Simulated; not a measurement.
## NiHO2 sheet: optical absorption

A sheet has no bulk dielectric constant, so the results for NiHO2 are given per area.

Method: DFT, PBE+U, plane-wave PAW, default files, scalar-relativistic, independent-particle optical response without local fields.

## (1) Starting point

The cell holds 4 atoms: 1 Ni, 2 O and 1 H. Cell: a = 2.979 Å, b = 2.979 Å, c = 29.781 Å, α = 90.0°, β = 90.0°, γ = 60.0°. It derives from NiHO2. One layer cut from layered NiHO2. Vacuum lies along c. The height across the vacuum is the one that the program set for its solve, not the one typed.

## (2) Relaxation

Spectra hang on bond lengths, so the cell is first brought to its minimum.

This step: DFT, PBE+U, plane-wave PAW, default files, scalar-relativistic, relaxation.

File input.yaml:

```yaml
crystal:
  lattice:
    - [2.97855924, 0.0, 0.0]
    - [1.48927962, 2.57950797, 0.0]
    - [0.0, 0.0, 18.99039193]
  atoms:
    - { symbol: Ni, position: [0.66666667, 0.66666667, 0.47348804], spin: 1.0 }
    - { symbol: O, position: [0.0, 0.0, 0.42126566] }
    - { symbol: O, position: [0.33333333, 0.33333333, 0.52695565] }
    - { symbol: H, position: [0.33333333, 0.33333333, 0.57873434] }
  periodic: [true, true, false]
magnetization:
  spin_polarized: true
kpoints:
  mp_grid: { grid: [10, 10, 1] }
scf:
  occupations: { method: fermi_dirac, width: 0.05 }
hamiltonian:
  xc: pbe
  pseudopotentials: { kind: paw }
  hubbard: [{ species: Ni, l: d, u_eff: 6.2 }]
output:
  forces: true
  stress: true
relax:
  f_tol: 0.02
  max_steps: 50
  cell: {}
```

Launch:

```sh
dft run input.yaml --threads 4 --pin off --max-ram 8192MiB --backend cpu --events-out ev --progress --plain --runs-dir out
```

Numbers of over 12 decimals in the logs are rounded to 6 here.

The program printed:

```text
Warning: crystal.periodic: the lattice vector that does not repeat stood 0.000° off the slab's normal, 18.990 Å along it as the deck builds it. The run solves the slab on a vector along the normal, 29.781 Å long, with every atom where it was (on the deck's vector they left 16.00 Å outside them, and the widest stretch free of ions among them is 1.02 Å). A fractional position that the run reports is one of the run's ce [...]
crystal.periodic: the lattice vector that does not repeat stood 0.000° off the slab's normal, 18.990 Å along it as the deck builds it. The run solves the slab on a vector along the normal, 29.781 Å long, with every atom where it was (on the deck's vector they left 16.00 Å outside them, and the widest stretch free of ions among them is 1.02 Å). A fractional position that the run reports is one of the run's cell, which [...]
Ni: projections on atomic orbitals take those of the free atom [Ne] 3s2 3p6 3d8 4s2, of charge +0.00 (hamiltonian.pseudopotentials.projection_atoms); the dataset's partial waves leave at most 1.6e-6 of an orbital's norm unspanned inside its sphere
O: projections on atomic orbitals take those of the free atom [He] 2s2 2p4, of charge +0.00 (hamiltonian.pseudopotentials.projection_atoms); the dataset's partial waves leave at most 1.9e-8 of an orbital's norm unspanned inside its sphere
H: projections on atomic orbitals take those of the free atom 1s1, of charge +0.00 (hamiltonian.pseudopotentials.projection_atoms); the dataset's partial waves leave at most 1.2e-11 of an orbital's norm unspanned inside its sphere
Engine: dft, aarch64-unknown-linux-gnu
Pseudopotentials: kind: paw
Pseudopotential: Ni, paw, valence charge 18, recommended cutoff 420 eV (normal), Ni.paw
Pseudopotential: O, paw, valence charge 6, recommended cutoff 420 eV (normal), O.paw
Pseudopotential: H, paw, valence charge 1, recommended cutoff 420 eV (normal), H.paw
Functional definition: PBE
  parameter kappa = 0.804
  parameter beta = 0.066725
  exchange = pbe_x(kappa = kappa, mu = beta*pi^2/3)
  correlation = pbe_c(beta = beta)
Crystal: 4 atoms, lattice volume = 228.812 Å³
Basis set: ecut = 420 eV, 4371 PW (Γ), exchange–correlation on 40×40×400 points (8 copies of the dense FFT grid, shifted against one another)
Bands: 20, of which v1, the nominal top of the filled ones, is band 16 counted from 1 (15 counted from 0)
Symmetry: 6 space group operations
Space group: P3m1 (ITA 156), of the structure as read, at distance tolerance 6.1e-5 Å
Magnetic group: BNS 156.49 (UNI 1279), of the structure as read, at distance tolerance 6.1e-5 Å
k-points: 14 of 100 (time reversal used)
Non-local potential: Ni, projectors of the file, l = 0: 3, l = 1: 2, l = 2: 3, l = 3: 1
Non-local potential: O, projectors of the file, l = 0: 2, l = 1: 2, l = 2: 1
Non-local potential: H, projectors of the file, l = 0: 2, l = 1: 1
PAW form: soft (Blöchl's): semilocal exchange-correlation on the pseudo side does not see the compensation charge
PAW one-centre angular grid: Ni, 590 points (default); XC on 64 Gauss nodes
PAW one-centre angular grid: O, 110 points (default); XC on 64 Gauss nodes
PAW one-centre angular grid: H, 110 points (default); XC on 64 Gauss nodes
Initial density: superposition of atomic densities (neutral atoms: chi_scale 0, normalization atom)
Starting moments: Σ|m| = 1 μB on 1 of 4 sites
Initial wavefunctions: pseudopotential atomic-orbital guess
Functional: x = pbe(κ = 0.804, μ = 0.219515), c = pbe(β = 0.066725)
SCF iter   1: F=—  HF=-6985.405752 eV  |F-HF|=—  |Δ(HF+E_count)|=         —  Δρ=2.68e-2 (↑2.43e-2 ↓2.68e-2)  dr2=5.81e0  dr2_m=1.26e-1  M=1.012 μB ∫|m|=1.067 μB  β_m=0.30  ethr=3.10e-3  ⟨swp⟩=10.6  Hψ=3857  notcnv=0
preconditioner: auto → none  [metal: Δε(μ)=0.084 eV  Ē_g=12.976 eV  σ=0.050 eV  W_gap=0.39  n_scr=18 (ndim 8)  ℏωp=11.8 eV  f_vac=0.804  D(μ)=1.88/eV (n_scr^D=10)  sad-step TF]
SCF iter   2: F=—  HF=-6985.387778 eV  |F-HF|=—  |Δ(HF+E_count)|=   1.80e-2  Δρ=1.77e-2 (↑1.35e-2 ↓1.77e-2)  dr2=3.17e0  dr2_m=8.94e-2  M=1.000 μB ∫|m|=1.102 μB  β_m=1.00  ethr=3.10e-3  ⟨swp⟩=3.1  Hψ=1284  notcnv=0  defer=2
SCF iter   3: F=—  HF=-6985.403936 eV  |F-HF|=—  |Δ(HF+E_count)|=   1.62e-2  Δρ=1.69e-2 (↑1.69e-2 ↓1.24e-2)  dr2=3.45e0  dr2_m=2.31e-2  M=1.000 μB ∫|m|=1.273 μB  β_m=1.00  ethr=3.10e-3  ⟨swp⟩=5.4  Hψ=2042  notcnv=0  defer=4
SCF iter   4: F=—  HF=-6985.463273 eV  |F-HF|=—  |Δ(HF+E_count)|=   5.93e-2  Δρ=1.90e-2 (↑1.09e-2 ↓1.90e-2)  dr2=2.02e0  dr2_m=4.84e-2  M=1.000 μB ∫|m|=1.370 μB  β_m=1.00  ethr=3.10e-3  ⟨swp⟩=3.1  Hψ=1176  notcnv=0  defer=1
SCF iter   5: F=—  HF=-6985.461053 eV  |F-HF|=—  |Δ(HF+E_count)|=   2.22e-3  Δρ=6.35e-3 (↑5.44e-3 ↓6.35e-3)  dr2=9.82e-2  dr2_m=2.48e-2  M=1.000 μB ∫|m|=1.514 μB  β_m=1.00  ethr=3.10e-3  ⟨swp⟩=2.9  Hψ=1067  notcnv=0  defer=5
SCF iter   6: F=—  HF=-6985.579007 eV  |F-HF|=—  |Δ(HF+E_count)|=   1.18e-1  Δρ=5.89e-3 (↑5.89e-3 ↓2.33e-3)  dr2=9.12e-2  dr2_m=1.07e-2  M=1.000 μB ∫|m|=1.608 μB  β_m=1.00  ethr=3.17e-4  ⟨swp⟩=5.5  Hψ=1502  notcnv=0  defer=14
SCF iter   7: F=—  HF=-6985.683047 eV  |F-HF|=—  |Δ(HF+E_count)|=   1.04e-1  Δρ=8.35e-3 (↑3.06e-3 ↓8.35e-3)  dr2=2.47e-1  dr2_m=1.59e-2  M=1.000 μB ∫|m|=1.716 μB  β_m=1.00  ethr=2.94e-4  ⟨swp⟩=3.4  Hψ=1390  notcnv=0  defer=12
SCF iter   8: F=—  HF=-6985.721066 eV  |F-HF|=—  |Δ(HF+E_count)|=   3.80e-2  Δρ=3.59e-3 (↑9.18e-4 ↓3.59e-3)  dr2=2.67e-2  dr2_m=7.32e-3  M=1.000 μB ∫|m|=1.799 μB  β_m=1.00  ethr=2.94e-4  ⟨swp⟩=3.4  Hψ=1036  notcnv=0  defer=12
SCF iter   9: F=—  HF=-6985.766199 eV  |F-HF|=—  |Δ(HF+E_count)|=   4.51e-2  Δρ=1.39e-3 (↑1.27e-3 ↓1.39e-3)  dr2=8.71e-4  dr2_m=3.57e-3  M=1.000 μB ∫|m|=1.856 μB  β_m=1.00  ethr=8.60e-5  ⟨swp⟩=2.8  Hψ=1191  notcnv=0  defer=12
SCF iter  10: F=—  HF=-6985.802940 eV  |F-HF|=—  |Δ(HF+E_count)|=   3.67e-2  Δρ=2.78e-3 (↑5.26e-4 ↓2.78e-3)  dr2=2.00e-2  dr2_m=3.12e-3  M=1.000 μB ∫|m|=1.911 μB  β_m=1.00  ethr=2.81e-6  ⟨swp⟩=3.0  Hψ=1380  notcnv=0  defer=12
SCF iter  11: F=—  HF=-6985.824388 eV  |F-HF|=—  |Δ(HF+E_count)|=   2.14e-2  Δρ=9.80e-4 (↑7.47e-4 ↓9.80e-4)  dr2=2.02e-4  dr2_m=1.54e-3  M=1.000 μB ∫|m|=1.948 μB  β_m=1.00  ethr=2.81e-6  ⟨swp⟩=3.2  Hψ=1370  notcnv=0  defer=12
SCF iter  12: F=—  HF=-6985.841572 eV  |F-HF|=—  |Δ(HF+E_count)|=   1.72e-2  Δρ=1.19e-3 (↑4.33e-4 ↓1.19e-3)  dr2=1.71e-3  dr2_m=1.24e-3  M=1.000 μB ∫|m|=1.983 μB  β_m=0.30  ethr=6.51e-7  ⟨swp⟩=2.9  Hψ=1288  notcnv=0  defer=12
Mixer restart at iter 12: flushing history
[...]
SCF iter   7: F=—  HF=-6985.722495 eV  |F-HF|=—  |Δ(HF+E_count)|=   1.00e-1  Δρ=3.55e-3 (↑1.87e-3 ↓3.55e-3)  dr2=2.09e-2  dr2_m=1.24e-2  M=1.000 μB ∫|m|=1.776 μB  β_m=1.00  ethr=6.55e-5  ⟨swp⟩=4.0  Hψ=1259  notcnv=0  defer=14
SCF iter   8: F=—  HF=-6985.793649 eV  |F-HF|=—  |Δ(HF+E_count)|=   7.12e-2  Δρ=2.59e-3 (↑1.03e-3 ↓2.59e-3)  dr2=9.22e-3  dr2_m=6.03e-3  M=1.000 μB ∫|m|=1.851 μB  β_m=1.00  ethr=6.55e-5  ⟨swp⟩=3.0  Hψ=1005  notcnv=0  defer=14
SCF iter   9: F=—  HF=-6985.855572 eV  |F-HF|=—  |Δ(HF+E_count)|=   6.19e-2  Δρ=3.44e-3 (↑3.44e-3 ↓1.80e-3)  dr2=5.43e-2  dr2_m=2.17e-3  M=1.000 μB ∫|m|=1.891 μB  β_m=0.30  ethr=2.97e-5  ⟨swp⟩=3.2  Hψ=1499  notcnv=0  defer=14
Mixer restart at iter 9: flushing history
spin-set hold released at iteration 9 (site moments contracting): the magnetisation degrees of freedom join the quasi-Newton model from the next iteration; the mixer history was flushed
SCF iter  10: F=—  HF=-6985.889599 eV  |F-HF|=—  |Δ(HF+E_count)|=   3.40e-2  Δρ=3.42e-3 (↑5.67e-4 ↓3.42e-3)  dr2=2.08e-2  dr2_m=7.07e-3  M=1.000 μB ∫|m|=1.948 μB  β_m=0.37  ethr=2.97e-5  ⟨swp⟩=2.4  Hψ=1141  notcnv=0  defer=14
SCF iter  11: F=—  HF=-6985.920944 eV  |F-HF|=—  |Δ(HF+E_count)|=   3.13e-2  Δρ=3.30e-3 (↑3.30e-3 ↓1.24e-3)  dr2=1.52e-2  dr2_m=1.09e-2  M=1.000 μB ∫|m|=1.996 μB  β_m=0.40  ethr=2.97e-5  ⟨swp⟩=2.8  Hψ=1312  notcnv=0  defer=14
SCF iter  12: F=—  HF=-6985.946556 eV  |F-HF|=—  |Δ(HF+E_count)|=   2.56e-2  Δρ=2.72e-3 (↑1.72e-3 ↓2.72e-3)  dr2=2.15e-2  dr2_m=8.26e-3  M=1.000 μB ∫|m|=2.036 μB  β_m=0.30  ethr=2.97e-5  ⟨swp⟩=3.0  Hψ=1192  notcnv=0  defer=14
SCF iter  13: F=—  HF=-6985.959076 eV  |F-HF|=—  |Δ(HF+E_count)|=   1.25e-2  Δρ=1.63e-3 (↑1.50e-3 ↓1.63e-3)  dr2=1.22e-3  dr2_m=5.05e-3  M=1.000 μB ∫|m|=2.093 μB  β_m=0.54  ethr=2.97e-5  ⟨swp⟩=2.3  Hψ=946  notcnv=0  defer=14
SCF iter  14: F=—  HF=-6985.966642 eV  |F-HF|=—  |Δ(HF+E_count)|=   7.57e-3  Δρ=5.33e-4 (↑5.33e-4 ↓4.29e-4)  dr2=2.42e-4  dr2_m=3.78e-4  M=1.000 μB ∫|m|=2.151 μB  β_m=0.58  ethr=3.94e-6  ⟨swp⟩=3.1  Hψ=1350  notcnv=0  defer=14
SCF iter  15: F=—  HF=-6985.966890 eV  |F-HF|=—  |Δ(HF+E_count)|=   2.48e-4  Δρ=2.15e-4 (↑1.53e-4 ↓2.15e-4)  dr2=5.42e-5  dr2_m=4.87e-5  M=1.000 μB ∫|m|=2.158 μB  β_m=0.79  ethr=7.80e-7  ⟨swp⟩=2.6  Hψ=1072  notcnv=0  defer=14
SCF iter  16: F=—  HF=-6985.967035 eV  |F-HF|=—  |Δ(HF+E_count)|=   1.45e-4  Δρ=1.46e-4 (↑9.35e-5 ↓1.46e-4)  dr2=6.19e-5  dr2_m=1.36e-5  M=1.000 μB ∫|m|=2.160 μB  β_m=0.85  ethr=1.75e-7  ⟨swp⟩=2.7  Hψ=1089  notcnv=0  defer=14
SCF iter  17: F=—  HF=-6985.967089 eV  |F-HF|=—  |Δ(HF+E_count)|=   5.44e-5  Δρ=8.21e-5 (↑8.21e-5 ↓5.34e-5)  dr2=2.40e-5  dr2_m=3.14e-6  M=1.000 μB ∫|m|=2.161 μB  β_m=0.92  ethr=1.75e-7  ⟨swp⟩=2.3  Hψ=971  notcnv=0  defer=14
SCF iter  18: F=—  HF=-6985.967094 eV  |F-HF|=—  |Δ(HF+E_count)|=   4.45e-6  Δρ=3.05e-5 (↑3.05e-5 ↓1.75e-5)  dr2=3.65e-6  dr2_m=6.00e-7  M=1.000 μB ∫|m|=2.161 μB  β_m=0.96  ethr=7.76e-8  ⟨swp⟩=2.3  Hψ=972  notcnv=0  defer=14
SCF iter  19: F=—  HF=-6985.967094 eV  |F-HF|=—  |Δ(HF+E_count)|=   1.19e-7  Δρ=5.93e-6 (↑5.93e-6 ↓5.05e-6)  dr2=1.58e-7  dr2_m=1.75e-8  M=1.000 μB ∫|m|=2.161 μB  β_m=0.98  ethr=1.18e-8  ⟨swp⟩=2.7  Hψ=916  notcnv=0  defer=14
SCF iter  20: F=-6985.967094 eV  HF=-6985.967094 eV  |F-HF|=5.13e-8  |Δ(HF+E_count)|=   3.64e-8  Δρ=2.76e-6 (↑2.76e-6 ↓2.66e-6)  dr2=5.01e-8  dr2_m=2.40e-9  M=1.000 μB ∫|m|=2.161 μB  ethr=3.23e-10  ⟨swp⟩=3.1  Hψ=1536  notcnv=0
SCF 1 converged in 20 iterations: F = -6985.967094 eV  dr2 = 5.01e-8
Symmetry: 2 space group operations
k-points: 31 of 100 (time reversal used)
Initial density: read from a saved state, or passed on in memory by an earlier SCF of this step, an earlier step, the calling program or the single point that the run made first
Initial wavefunctions: those read from a saved state, or passed on in memory by an earlier step or the calling program
iter 1 solved again at ethr=1.66e-10 eV; its pass at ethr=3.23e-6 eV (dr2=5.14e-8 eV) is discarded
SCF iter   1: F=—  HF=-6985.967094 eV  |F-HF|=—  |Δ(HF+E_count)|=         —  Δρ=2.80e-6 (↑2.80e-6 ↓2.67e-6)  dr2=5.20e-8  dr2_m=2.41e-9  M=1.000 μB ∫|m|=2.161 μB  ethr=1.66e-10  ⟨swp⟩=1.2  Hψ=8554  notcnv=0
preconditioner: auto → Resta (q_TF=auto, 1.939 Å⁻¹)  ε∞=2.1  [insulator: Δε(μ)=0.122 eV  Ē_g=11.024 eV  σ=0.050 eV  W_gap=0.52  n_scr=18 (ndim 8)  ℏωp=11.5 eV  f_vac=0.822  D(μ)=1.85/eV (n_scr^D=10)  ε∞_Penn≈2.1  vacuum switching on, ρ_ref=8.8e-3 e/Å³]
spin=Collinear: Resta preconditioning applied to the charge; magnetization (m = ρ↑ − ρ↓) channel mixes plain (no charge-response kernel on spin).
a single-point calculation of the run's input, under the relaxation's own `scf.mixing.negative_modes` where the relaxation goes by `scf.lower_state_search: light` itself or types `scf.max_iter`, was made at the relaxed geometry, from the atoms, in 21 SCF iterations in all. It converged +0.0 meV from the relaxation's final energy, with moments (1.47, -0.49, 0.00, 0.00 Bohr magnetons, atom by atom), which does not count as lower, and the relaxation's result stands. No further magnetic order was relaxed to its end, and one can end lower (see `relax.adjacent_minimum`).
SCF converged after 12 iterations
an eigenvalue changed by more than its tolerance at an iteration that met the thresholds in force, so the SCF went on 2 times, its first undamped step at iteration 11: the last check found none over its tolerance
Magnetization: 1.0000 μB (16.0000 up, 15.0000 down)
Absolute magnetization: 2.1599 μB (∫|ρ↑−ρ↓|, with the PAW one-centre terms)
Spin contamination: 0.5206 ħ² per cell (⟨S²⟩ above its minimum at these occupations)
Per-site moments (μB) at R_I (Å): [(1.468588, 0.819297), (-0.488247, 0.819297), (0.0014745, 0.399842), (0.00324756, 0.399842)]
Free energy (F): -6985.967094 eV
Harris-Foulkes:  -6985.967094 eV  (|F-HF|=6.37e-12)
Internal energy: -6985.951511 eV  (E = F + TS)
E sigma→0 (E₀):  -6985.959302 eV
Entropy (-TS):   -0.015583 eV (-3.896 meV/atom)
Fermi energy:    -5.532778 eV
--- Per-component energies (eV) ---
  E_band       = -909.316442
  E_kinetic    = 633.882278
  E_local      = -74958.089698  (includes V_loc(G=0)·N_el)
  E_nonlocal   = 734.897290
  E_hartree    = 36798.172938
  E_xc         = -236.973958
  E_vxc        = -303.295325  (∫ρ·V_xc dr)
  E_hubbard    = 1.341267  (on-site DFT+U / exact-exchange correction)
  E_vhub       = -22.705785  (the Hubbard potential's part of the band-sum identity)
  E_paw        = -1943.298700  (= ΣΔE_a)
  E_vpaw       = -590.355576  (= ΣTr[D̂ρ^β])
  E_aug_tail   = 0.004325  (compensation charges beyond the density's cutoff)
  E_ewald      = 31984.112747
  E_smearing   = -0.015583  (= −TS)
  E_closure    = 0.000000  (closes the sum)
  Σ components = -6985.967094   (vs F -6985.967094, Δ=0.00e0)
--- Forces (eV/Å), atoms counted from 1 ---
  atom   1  Ni     0.00000000     0.00000000     0.00007334
  atom   2  O     -0.00000000    -0.00000000     0.00019177
  atom   3  O      0.00000000     0.00000000     0.00008874
  atom   4  H     -0.00000000    -0.00000000    -0.00035270
  max |Σ_I F_I| component: 1.15e-6 eV/Å
--- 2D stress c σ (N/m, compression-positive) ---
        0.016261       0.000000      -0.000000
        0.000000       0.016261      -0.000000
       -0.000000      -0.000000       0.000000
  P = ½ c Tr σ = 0.0163 N/m
--- Relaxed structure (6 steps of the walk, 6 accepted, 2 SCFs on fresh bases) ---
  F+E_penalty+E_count = -6985.96709393 eV   max|allowed force component| = 3.530e-4 eV/Å   (the final SCF, on the basis selected at the relaxed cell)
  cell:  # Å, volume = 240.5711 Å³
    - [3.054136, 0, 0]
    - [1.527068, 2.644959, 0]
    - [0, 0, 29.780784]
  atoms:
    - { symbol: Ni, position: [0.666667, 0.666667, 0.300177] }
    - { symbol: O, position: [1.3117488370948453e-17, 1.1601234839159888e-16, 0.269482] }
    - { symbol: O, position: [0.333333, 0.333333, 0.336710] }
    - { symbol: H, position: [0.333333, 0.333333, 0.369259] }
```

The job ended after 46 s (4 threads of Arm Neoverse V2, shared host; peak memory 0.81 GiB).

With the open boundary the program solves in a cell lengthened to 29.8 Å along the normal; volumes below are of that cell.

Step by step:

```
step  energy less that of the first step (eV)  largest force component (eV/Å)  volume (Å³)
   1                                   0.0000                          1.5979       228.81
   2                                  -0.0530                          0.7982       233.21
   3                                  -0.0779                          0.0969       238.51
   4                                  -0.0778                          0.0095       239.22
  5*                                  -0.0887                          0.0084       239.22
   6                                  -0.0883                          0.0141       240.17
   7                                  -0.0880                          0.0003       240.57
  8*                                  -0.0891                          0.0004       240.57
  8*                                  -0.0891                          0.0004       240.57
```

Relaxation steps marked * repeat the geometry before them on a plane-wave basis chosen anew for their cell, so energy and pressure can jump there.

| cell as run | before | after | change |
| --- | --- | --- | --- |
| a (Å) | 2.979 | 3.054 | +2.5 % |
| b (Å) | 2.979 | 3.054 | +2.5 % |

The atoms that moved most (Å, along periodic axes as changes of fractional coordinates times the final cell, across vacuum about the mean position):

```
atom     dx     dy      dz  length
 Ni1  0.000  0.000  -0.052   0.052
  O2  0.000  0.000   0.025   0.025
  O3  0.000  0.000   0.020   0.020
  H4  0.000  0.000   0.006   0.006
```

The relaxation ends with a largest force component of 3.5e-4 eV/Å.

(Part 1 of 2 ends here.)

[Logs are printed without paths, hosts, clocks, repeated set-up lines and the standing remarks that a program may print on its own settings, such as how far it seeks lower states.]

[Hosts, paths, dates, database ids (printed as entryN), source tags and the programs' standing remarks are cut or masked in the printed files.]
